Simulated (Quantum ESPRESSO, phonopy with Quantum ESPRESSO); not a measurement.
# TbP (Fm-3m): two roads to the force constants, part 3 of 4

Wanted: force constants of TbP (Fm-3m) by two methods.

Quantum ESPRESSO 7.5; DFT PBEsol, scalar-relativistic, plane waves, PseudoDojo norm-conserving, 4f in core pseudopotentials.

So far. Step 5 (Phonons on a q mesh): The acoustic modes at Γ come out as far as 5.6 cm⁻¹ from zero, where they should vanish, a small numerical error. Step 7 (Dispersion): All branches are real along the path. The relaxed cell has a = 5.607 Å (conventional setting).

## Step 8: Sums over the zone

Sums over the zone need many more wavevectors than were solved, so the interpolation is sampled on a dense mesh.

The input, matdyn.in:

```
&input
   asr = 'crystal'
   flfrc = 'x.fc'
   dos = .true.
   fldos = 'x.dos'
   nk1 = 14
   nk2 = 14
   nk3 = 14
   deltaE = 1.0
/
```

Started as:

```bash
$ matdyn.x -in matdyn.in > matdyn.out
```

Numbers of over 12 decimals in the logs are rounded to 6 here.

Output:

```text
[banner, memory and clock lines left out]
Program MATDYN v.7.5

 mass for atomic type   1 not given; uses mass from file x.fc
 mass for atomic type   2 not given; uses mass from file x.fc
 Norm of the difference between old and new effective charges:    0.000000

 Norm of the difference between old and new force-constants:   0.000139229

     Message from routine matdyn:
     Z* not found in file x.fc, TO-LO splitting at q=0 will be absent!

Note: The following floating-point exceptions are signalling: IEEE_UNDERFLOW_FLAG
```

Elapsed: 2.5 s, on 1 thread of Arm Neoverse V1, shared host.

Numbers from this step:

```yaml
share_of_modes_beyond_3i_cm_minus1_on_the_dense_interpolated_mesh: 0
zero_point_energy_per_atom: 34.78 meV
heat_capacity_at_300_k: 23.10 J/(mol atoms K)
vibrational_entropy_at_300_k: 31.26 J/(mol atoms K)
```

The phonon density of states has structure finer than the step of the table below, so its rows give means over 10 cm⁻¹, whole bins alone (the curve runs from 0 to 312 cm⁻¹). Peaks (cm⁻¹: height): total 104.0: 0.132, 128.0: 0.0291, 250.0: 0.165, 282.0: 0.0847; P 250.0: 0.160, 282.0: 0.0818; Tb 104.0: 0.129, 128.0: 0.0283.

Tetrahedra. Phonon density of states against wavenumber; means over each step; values in 1/cm⁻¹/cell:

| wavenumber (cm⁻¹) | total | P | Tb |
| --- | --- | --- | --- |
| 10 | 3.0e-5 | 4.0e-6 | 2.4e-5 |
| 20 | 1.1e-4 | 1.8e-5 | 1.0e-4 |
| 30 | 5.9e-4 | 8.9e-5 | 5.0e-4 |
| 40 | 0.00118 | 1.7e-4 | 0.00101 |
| 50 | 0.00228 | 3.0e-4 | 0.00198 |
| 60 | 0.00379 | 4.5e-4 | 0.00333 |
| 70 | 0.00646 | 6.7e-4 | 0.00579 |
| 80 | 0.0115 | 9.8e-4 | 0.0105 |
| 90 | 0.0266 | 0.00175 | 0.0248 |
| 100 | 0.0806 | 0.00300 | 0.0776 |
| 110 | 0.0706 | 0.00204 | 0.0686 |
| 120 | 0.0224 | 8.7e-4 | 0.0215 |
| 130 | 0.0279 | 7.8e-4 | 0.0272 |
| 140 | 0.0273 | 5.8e-4 | 0.0267 |
| 150 | 0.0158 | 2.7e-4 | 0.0155 |
| 160 | 0.00573 | 6.1e-5 | 0.00567 |
| 170 | 8.8e-5 | 5.0e-7 | 8.8e-5 |
| 180 | 0 | 0 | 0 |
| 190 | 0 | 0 | 0 |
| 200 | 0 | 0 | 0 |
| 210 | 0 | 0 | 0 |
| 220 | 0 | 0 | 0 |
| 230 | 0 | 0 | 0 |
| 240 | 0.00623 | 0.00555 | 6.8e-4 |
| 250 | 0.0982 | 0.0938 | 0.00441 |
| 260 | 0.0601 | 0.0573 | 0.00282 |
| 270 | 0.0462 | 0.0442 | 0.00198 |
| 280 | 0.0437 | 0.0424 | 0.00133 |
| 290 | 0.0283 | 0.0278 | 5.1e-4 |
| 300 | 0.0120 | 0.0119 | 1.2e-4 |

Harmonic thermodynamic functions per atom, summed over the density of states scaled to three modes an atom; melting is ignored. Thermodynamic functions:

| T (K) | F_vib (meV/atom) | S (J/mol-atom/K) | C_V (J/mol-atom/K) |
| --- | --- | --- | --- |
| 0 | 34.78 | 0 | 0 |
| 50 | 34.42 | 2.663 | 6.265 |
| 100 | 31.25 | 9.708 | 14.37 |
| 200 | 14.34 | 22.25 | 21.12 |
| 300 | -13.62 | 31.26 | 23.1 |
| 400 | -49.68 | 38.02 | 23.87 |
| 500 | -91.97 | 43.4 | 24.25 |
| 600 | -139.3 | 47.84 | 24.46 |
| 700 | -190.9 | 51.62 | 24.58 |
| 800 | -246.1 | 54.91 | 24.67 |
| 900 | -304.6 | 57.82 | 24.73 |
| 1000 | -365.9 | 60.42 | 24.77 |

At 300 K the heat capacity has reached 93 % of the Dulong-Petit value.

## Step 9: Zone-centre analysis

A rigid shift of the crystal must cost nothing, but grids and finite bases break this; the acoustic sum rule is imposed before the matrix is diagonalised again.

The input, dynmat.in:

```
&input
   fildyn = 'x.dyn1'
   asr = 'simple'
   fileig = 'dynmat.eig'
/
```

Started as:

```bash
$ dynmat.x -in dynmat.in > dynmat.out
```

Output:

```text
[banner, memory and clock lines left out]
Program DYNMAT v.7.5

     Reading Dynamical Matrix from file x.dyn1
     ...Force constants read
     ...epsilon and Z* not read (not found on file)
     A direction for q was not specified:TO-LO splitting will be absent

     Polarizability (A^3 units)
     multiply by 1.000000 for Clausius-Mossotti correction
         0.000000    0.000000    0.000000
         0.000000    0.000000    0.000000
         0.000000    0.000000    0.000000

     IR activities are in (D/A)^2/amu units

# mode   [cm-1]    [THz]      IR
    1     -0.00   -0.0000    0.0000
    2      0.00    0.0000    0.0000
    3      0.00    0.0000    0.0000
    4    239.76    7.1877    0.0000
    5    239.76    7.1877    0.0000
    6    239.76    7.1877    0.0000
```

The job ended after 0.46 s (1 thread).

Read from the output:

| Property | Result |
| --- | --- |
| highest optical zone-centre mode (no LO-TO term) | 239.8 cm⁻¹ |
| lowest optical zone-centre mode | 239.8 cm⁻¹ |

Unit eigenvectors of the mass-weighted matrix after the sum rule; no LO-TO term. Modes at Γ, with each element's share of the kinetic energy:

| mode | frequency (cm⁻¹) | symmetry | Tb % | P % |
| --- | --- | --- | --- | --- |
| 1 | 0.0 | acoustic | 84 | 16 |
| 2 | 0.0 | acoustic | 84 | 16 |
| 3 | 0.0 | acoustic | 84 | 16 |
| 4 | 239.8 | T1u | 16 | 84 |
| 5 | 239.8 | T1u | 16 | 84 |
| 6 | 239.8 | T1u | 16 | 84 |

Displacements in mode 5 (239.8 cm⁻¹), the largest set to 1:
```
Tb1  0.00 -0.19  0.00
P2   0.00  1.00  0.00
```

The rule moves no optical mode by more than 0.2 cm⁻¹.

## Step 10: Sum rules set otherwise: a sum rule for molecules or wires on a crystal

This rule also removes rotations, which suits molecules and not a crystal; it is tried to see the harm.

The input, dynmat.in:

```
&input
   fildyn = 'x.dyn1'
   asr = 'zero-dim'
   fileig = 'dynmat.eig'
/
```

Started as:

```bash
$ dynmat.x -in dynmat.in > dynmat.out
```

Output:

```text
[banner, memory and clock lines left out]
Program DYNMAT v.7.5

     Reading Dynamical Matrix from file x.dyn1
     ...Force constants read
     ...epsilon and Z* not read (not found on file)
     Acoustic Sum Rule: || Z*(ASR) - Z*(orig)|| =    0.000000E+00
     Acoustic Sum Rule: ||dyn(ASR) - dyn(orig)||=    3.186666E-01
     A direction for q was not specified:TO-LO splitting will be absent

     Polarizability (A^3 units)
     multiply by 1.000000 for Clausius-Mossotti correction
         0.000000    0.000000    0.000000
         0.000000    0.000000    0.000000
         0.000000    0.000000    0.000000

     IR activities are in (D/A)^2/amu units

# mode   [cm-1]    [THz]      IR
    1     -0.00   -0.0000    0.0000
    2     -0.00   -0.0000    0.0000
    3     -0.00   -0.0000    0.0000
    4      0.00    0.0000    0.0000
    5      0.00    0.0000    0.0000
    6    239.64    7.1841    0.0000
```

The job ended after 0.46 s (1 thread).

The program raised no error, yet the settings are not those of a careful run.

The fault: a sum rule for molecules or wires on a crystal; 2 optical modes are projected out to zero frequency, as if they were rotations.

For a crystal the rule has to be 'simple' or 'crystal'.

Zone-centre frequencies as printed; negative means imaginary. Modes:

| mode | frequency (cm⁻¹) |
| --- | --- |
| 1 | 0 |
| 2 | 0 |
| 3 | 0 |
| 4 | 0 |
| 5 | 0 |
| 6 | 239.6 |

## Step 11: Sum rules set otherwise (asr crystal)

The rule can be imposed in more than one way; the choices should agree where the raw error is small.

The input, dynmat.in:

```
&input
   fildyn = 'x.dyn1'
   asr = 'crystal'
   fileig = 'dynmat.eig'
/
```

Started as:

```bash
$ dynmat.x -in dynmat.in > dynmat.out
```

Output:

```text
[banner, memory and clock lines left out]
Program DYNMAT v.7.5

     Reading Dynamical Matrix from file x.dyn1
     ...Force constants read
     ...epsilon and Z* not read (not found on file)
     Acoustic Sum Rule: || Z*(ASR) - Z*(orig)|| =    0.000000E+00
     Acoustic Sum Rule: ||dyn(ASR) - dyn(orig)||=    3.938002E-04
     A direction for q was not specified:TO-LO splitting will be absent

     Polarizability (A^3 units)
     multiply by 1.000000 for Clausius-Mossotti correction
         0.000000    0.000000    0.000000
         0.000000    0.000000    0.000000
         0.000000    0.000000    0.000000

     IR activities are in (D/A)^2/amu units

# mode   [cm-1]    [THz]      IR
    1     -0.00   -0.0000    0.0000
    2      0.00    0.0000    0.0000
    3      0.00    0.0000    0.0000
    4    239.64    7.1841    0.0000
    5    239.64    7.1841    0.0000
    6    239.64    7.1841    0.0000
```

It took 0.45 s on 1 thread.

This step gave:

| Property | Result |
| --- | --- |
| highest optical zone-centre mode (no LO-TO term) | 239.6 cm⁻¹ |
| lowest optical zone-centre mode | 239.6 cm⁻¹ |

Zone-centre frequencies as printed; negative means imaginary. Modes:

| mode | frequency (cm⁻¹) |
| --- | --- |
| 1 | 0 |
| 2 | 0 |
| 3 | 0 |
| 4 | 239.6 |
| 5 | 239.6 |
| 6 | 239.6 |

Against the first rule no mode moves by more than 0.2 cm⁻¹.

## Step 12: The dispersion under another sum rule (asr simple)

The sum rule corrects the force constants themselves, so it can shift branches at any wavevector, low ones most.

The input, matdyn.in:

```
&input
   asr = 'simple'
   flfrc = 'x.fc'
   flfrq = 'x.freq'
   flvec = 'x.modes'
   q_in_band_form = .true.
   q_in_cryst_coord = .true.
/
8
  0.0000000   0.0000000   0.0000000   8  ! GAMMA
  0.0000000   0.5000000   0.5000000   8  ! X
 -0.0000000   0.6250000   0.3750000   1  ! U
 -0.3750000   0.3750000  -0.0000000   8  ! K
  0.0000000   0.0000000   0.0000000   8  ! GAMMA
  0.0000000   0.5000000   0.0000000   8  ! L
 -0.2500000   0.5000000   0.2500000   8  ! W
  0.0000000   0.5000000   0.5000000   1  ! X
```

Started as:

```bash
$ matdyn.x -in matdyn.in > matdyn.out
```

Output:

```text
[banner, memory and clock lines left out]
Program MATDYN v.7.5

 mass for atomic type   1 not given; uses mass from file x.fc
 mass for atomic type   2 not given; uses mass from file x.fc
     Message from routine matdyn:
     Z* not found in file x.fc, TO-LO splitting at q=0 will be absent!
     Message from routine matdyn:
     Z* not found in file x.fc, TO-LO splitting at q=0 will be absent!

Note: The following floating-point exceptions are signalling: IEEE_UNDERFLOW_FLAG
```

Elapsed: 0.46 s, on 1 thread.

At the labelled points the branches move by no more than 0.4 cm⁻¹.

## Step 13: A changed mass

Force constants don't depend on the masses, so an isotope effect costs no new response.

The input, matdyn.in:

```
&input
   asr = 'crystal'
   flfrc = 'x.fc'
   flfrq = 'x.freq'
   flvec = 'x.modes'
   q_in_band_form = .true.
   q_in_cryst_coord = .true.
   amass(1) = 158.925
   amass(2) = 61.948
/
8
  0.0000000   0.0000000   0.0000000   8  ! GAMMA
  0.0000000   0.5000000   0.5000000   8  ! X
 -0.0000000   0.6250000   0.3750000   1  ! U
 -0.3750000   0.3750000  -0.0000000   8  ! K
  0.0000000   0.0000000   0.0000000   8  ! GAMMA
  0.0000000   0.5000000   0.0000000   8  ! L
 -0.2500000   0.5000000   0.2500000   8  ! W
  0.0000000   0.5000000   0.5000000   1  ! X
```

Started as:

```bash
$ matdyn.x -in matdyn.in > matdyn.out
```

Output:

```text
[banner, memory and clock lines left out]
Program MATDYN v.7.5

 Norm of the difference between old and new effective charges:    0.000000

 Norm of the difference between old and new force-constants:   0.000139229

     Message from routine matdyn:
     Z* not found in file x.fc, TO-LO splitting at q=0 will be absent!
     Message from routine matdyn:
     Z* not found in file x.fc, TO-LO splitting at q=0 will be absent!

Note: The following floating-point exceptions are signalling: IEEE_UNDERFLOW_FLAG
```

The job ended after 0.46 s (1 thread).

Matdyn.x, sum rule crystal. The phonon branches at the labelled points (cm⁻¹):

| point | branch 1 | branch 2 | branch 3 | branch 4 | branch 5 | branch 6 |
| --- | --- | --- | --- | --- | --- | --- |
| Γ | 0 | 0 | 0 | 183 | 183 | 183 |
| halfway | 76 | 76 | 120 | 186 | 189 | 189 |
| X | 89 | 89 | 115 | 180 | 180 | 205 |
| halfway | 92 | 100 | 115 | 180 | 184 | 205 |
| U | 98 | 115 | 122 | 179 | 192 | 206 |
| jump to K | 98 | 115 | 122 | 179 | 192 | 206 |
| halfway | 88 | 89 | 130 | 177 | 196 | 199 |
| Γ | 0 | 0 | 0 | 183 | 183 | 183 |
| halfway | 78 | 78 | 118 | 183 | 183 | 202 |
| L | 108 | 108 | 166 | 184 | 184 | 221 |
| halfway | 105 | 110 | 145 | 181 | 194 | 210 |
| W | 110 | 110 | 118 | 176 | 200 | 200 |
| halfway | 98 | 104 | 115 | 179 | 188 | 205 |
| X | 89 | 89 | 115 | 180 | 180 | 205 |

The phonon branches as a text plot (rows in cm⁻¹):

```
    216 |                                      *******
    207 |          ***********               **       ***   *****
    198 |         *        ********        **         *******
    189 |  ********    ****      *****  ***     ******       **
    179 |*****     *****************************    *************
    170 |                                        *
    161 |                                       * ***
    152 |                                      *     *
    143 |                   ****             **       *
    133 |                  *    *                      *
    124 |       ***       *                             **
    115 |     **   *********                *          **********
    106 |    *          *  ***   **             ********** ***
     97 |              ****   **           *   *             ***
     87 |       ********        *            **                **
     78 |     **                   **       *
     69 |  **                    **
     60 |    *                           ***
     51 |                          **
     41 | ***                        *   **
     32 |                               *
     23 | *                          *  *
     14 |
      5 |*                            **
         Γ           X  U|K            Γ         L        W     X
```

The top of the path falls from 312 to 221 cm⁻¹, a ratio of 0.71; a mode of that atom alone would give 0.71.

## Step 14: Displaced cells

Forces on all atoms of a supercell with one atom moved give a row of the force constants; symmetry keeps the number of cells small.

phonopy's generate_displacements, with the cell and distance of the script printed below, gave the displaced supercells; each was written as a pw.x input.

The input, disp-001.in:

```
&control
   calculation = 'scf'
   prefix = 'x'
   outdir = './tmp'
   pseudo_dir = './pseudo'
   tprnfor = .true.
/
&system
   ibrav = 0
   nat = 16
   ntyp = 2
   ecutwfc = 42.0
   input_dft = 'pbesol'
   occupations = 'smearing'
   smearing = 'mv'
   degauss = 0.02
/
&electrons
   conv_thr = 1.0d-10
   mixing_beta = 0.7
   electron_maxstep = 100
/
ATOMIC_SPECIES
 Tb    158.9254  Tb.upf
 P      30.9738  P.upf
CELL_PARAMETERS angstrom
    -5.606939551    0.000000000    5.606939551
     0.000000000    5.606939551    5.606939551
    -5.606939551    5.606939551    0.000000000
ATOMIC_POSITIONS crystal
 Tb     0.002522256   0.000000000   0.000000000
 Tb     0.500000000   0.000000000   0.000000000
 Tb     0.000000000   0.500000000   0.000000000
 Tb     0.500000000   0.500000000   0.000000000
 Tb     0.000000000   0.000000000   0.500000000
 Tb     0.500000000   0.000000000   0.500000000
 Tb     0.000000000   0.500000000   0.500000000
 Tb     0.500000000   0.500000000   0.500000000
 P      0.250000000   0.250000000   0.250000000
 P      0.750000000   0.250000000   0.250000000
 P      0.250000000   0.750000000   0.250000000
 P      0.750000000   0.750000000   0.250000000
 P      0.250000000   0.250000000   0.750000000
 P      0.750000000   0.250000000   0.750000000
 P      0.250000000   0.750000000   0.750000000
 P      0.750000000   0.750000000   0.750000000
K_POINTS automatic
 5 5 5 0 0 0
```

Started as:

```bash
$ OMP_NUM_THREADS=1 pw.x -in disp-001.in > disp-001.out
```

Output:

```text
[banners, grids, parts of the stress and lines that vanish by symmetry left out]
[banner, memory and clock lines left out]
Program PWSCF v.7.5

[...]
Exchange-correlation= PBESOL
                           (   1   4  10   8   0   0   0)
[...]
kinetic-energy cutoff     =      42.0000  Ry
     charge density cutoff     =     168.0000  Ry
     scf convergence threshold =      1.0E-10
[...]
Exchange-correlation= PBESOL
                           (   1   4  10   8   0   0   0)
[...]
4 Sym. Ops. (no inversion) found
[...]
number of k points=    27  Marzari-Vanderbilt smearing, width (Ry)=  0.0200
[...]
End of self-consistent calculation
[...]
the Fermi energy is    10.0879 ev
!    total energy              =    -793.48563400 Ry
[...]
convergence has been achieved in  18 iterations
[...]
atom    1 type  1   force =     0.00479979    0.00000000   -0.00479979
     atom    2 type  1   force =    -0.00116399   -0.00000000    0.00116399
     atom    3 type  1   force =     0.00005742    0.00084987    0.00031376
     atom    4 type  1   force =    -0.00031376   -0.00084987   -0.00005742
     atom    5 type  1   force =    -0.00031376    0.00084987   -0.00005742
     atom    6 type  1   force =     0.00005742   -0.00084987    0.00031376
     atom    7 type  1   force =     0.00053605    0.00000000   -0.00053605
     atom    8 type  1   force =    -0.00064348    0.00000000    0.00064348
     atom    9 type  2   force =    -0.00014271    0.00000150    0.00014271
     atom   10 type  2   force =    -0.00012869   -0.00000614    0.00012869
     atom   11 type  2   force =    -0.00115678   -0.00000000    0.00012652
     atom   12 type  2   force =    -0.00013037    0.00000000    0.00105923
     atom   13 type  2   force =    -0.00012652    0.00000000    0.00115678
     atom   14 type  2   force =    -0.00105923   -0.00000000    0.00013037
     atom   15 type  2   force =    -0.00012869    0.00000614    0.00012869
     atom   16 type  2   force =    -0.00014271   -0.00000150    0.00014271
     Total force =     0.007656     Total SCF correction =     0.000005

     XML data file, charge density, pseudopotentials, collected wavefunctions
```

Run time: 18 min. Hardware: 1 thread.

## Step 15: Forces on displaced supercells

disp-002.in, as its differences from disp-001.in of step 14:

```diff
@@ -30,3 +30,3 @@
 ATOMIC_POSITIONS crystal
- Tb     0.002522256   0.000000000   0.000000000
+ Tb     0.000000000   0.000000000   0.000000000
  Tb     0.500000000   0.000000000   0.000000000
@@ -38,3 +38,3 @@
  Tb     0.500000000   0.500000000   0.500000000
- P      0.250000000   0.250000000   0.250000000
+ P      0.252522256   0.250000000   0.250000000
  P      0.750000000   0.250000000   0.250000000
```

Started as:

```bash
$ OMP_NUM_THREADS=1 pw.x -in disp-002.in > disp-002.out
```

Output:

```text
[banners, grids, parts of the stress and lines that vanish by symmetry left out]
[banner, memory and clock lines left out]
Program PWSCF v.7.5

[...]
Exchange-correlation= PBESOL
                           (   1   4  10   8   0   0   0)
[...]
kinetic-energy cutoff     =      42.0000  Ry
     charge density cutoff     =     168.0000  Ry
     scf convergence threshold =      1.0E-10
[...]
Exchange-correlation= PBESOL
                           (   1   4  10   8   0   0   0)
[...]
4 Sym. Ops. (no inversion) found ( 2 have fractional translation)
[...]
number of k points=    27  Marzari-Vanderbilt smearing, width (Ry)=  0.0200
[...]
c_bands:  1 eigenvalues not converged
[...]
End of self-consistent calculation
[...]
the Fermi energy is    10.0880 ev
!    total energy              =    -793.48564750 Ry
[...]
convergence has been achieved in  17 iterations
[...]
atom    1 type  1   force =    -0.00014280   -0.00000079    0.00014280
     atom    2 type  1   force =    -0.00012857    0.00000313    0.00012857
     atom    3 type  1   force =    -0.00105729    0.00000000    0.00013353
     atom    4 type  1   force =    -0.00012301    0.00000000    0.00115830
     atom    5 type  1   force =    -0.00013353    0.00000000    0.00105729
     atom    6 type  1   force =    -0.00115830   -0.00000000    0.00012301
     atom    7 type  1   force =    -0.00012857   -0.00000313    0.00012857
     atom    8 type  1   force =    -0.00014280    0.00000079    0.00014280
     atom    9 type  2   force =     0.00429380   -0.00000000   -0.00429380
     atom   10 type  2   force =    -0.00052586    0.00000000    0.00052586
     atom   11 type  2   force =     0.00009508    0.00030696    0.00021886
     atom   12 type  2   force =    -0.00021886   -0.00030696   -0.00009508
     atom   13 type  2   force =    -0.00021886    0.00030696   -0.00009508
     atom   14 type  2   force =     0.00009508   -0.00030696    0.00021886
     atom   15 type  2   force =     0.00008812    0.00000000   -0.00008812
     atom   16 type  2   force =    -0.00059362   -0.00000000    0.00059362
     Total force =     0.006625     Total SCF correction =     0.000020

     XML data file, charge density, pseudopotentials, collected wavefunctions
```

It took 17 min on 1 thread.

[end of part 3 of 4]

[Host names and launcher messages were left out of these logs when they were recorded.]

[Logs are printed without paths, hosts, clocks, repeated set-up lines and the standing remarks that a program may print on its own settings, such as how far it seeks lower states.]

[Hosts, paths, dates, database ids (printed as entryN), source tags and the programs' standing remarks are cut or masked in the printed files.]
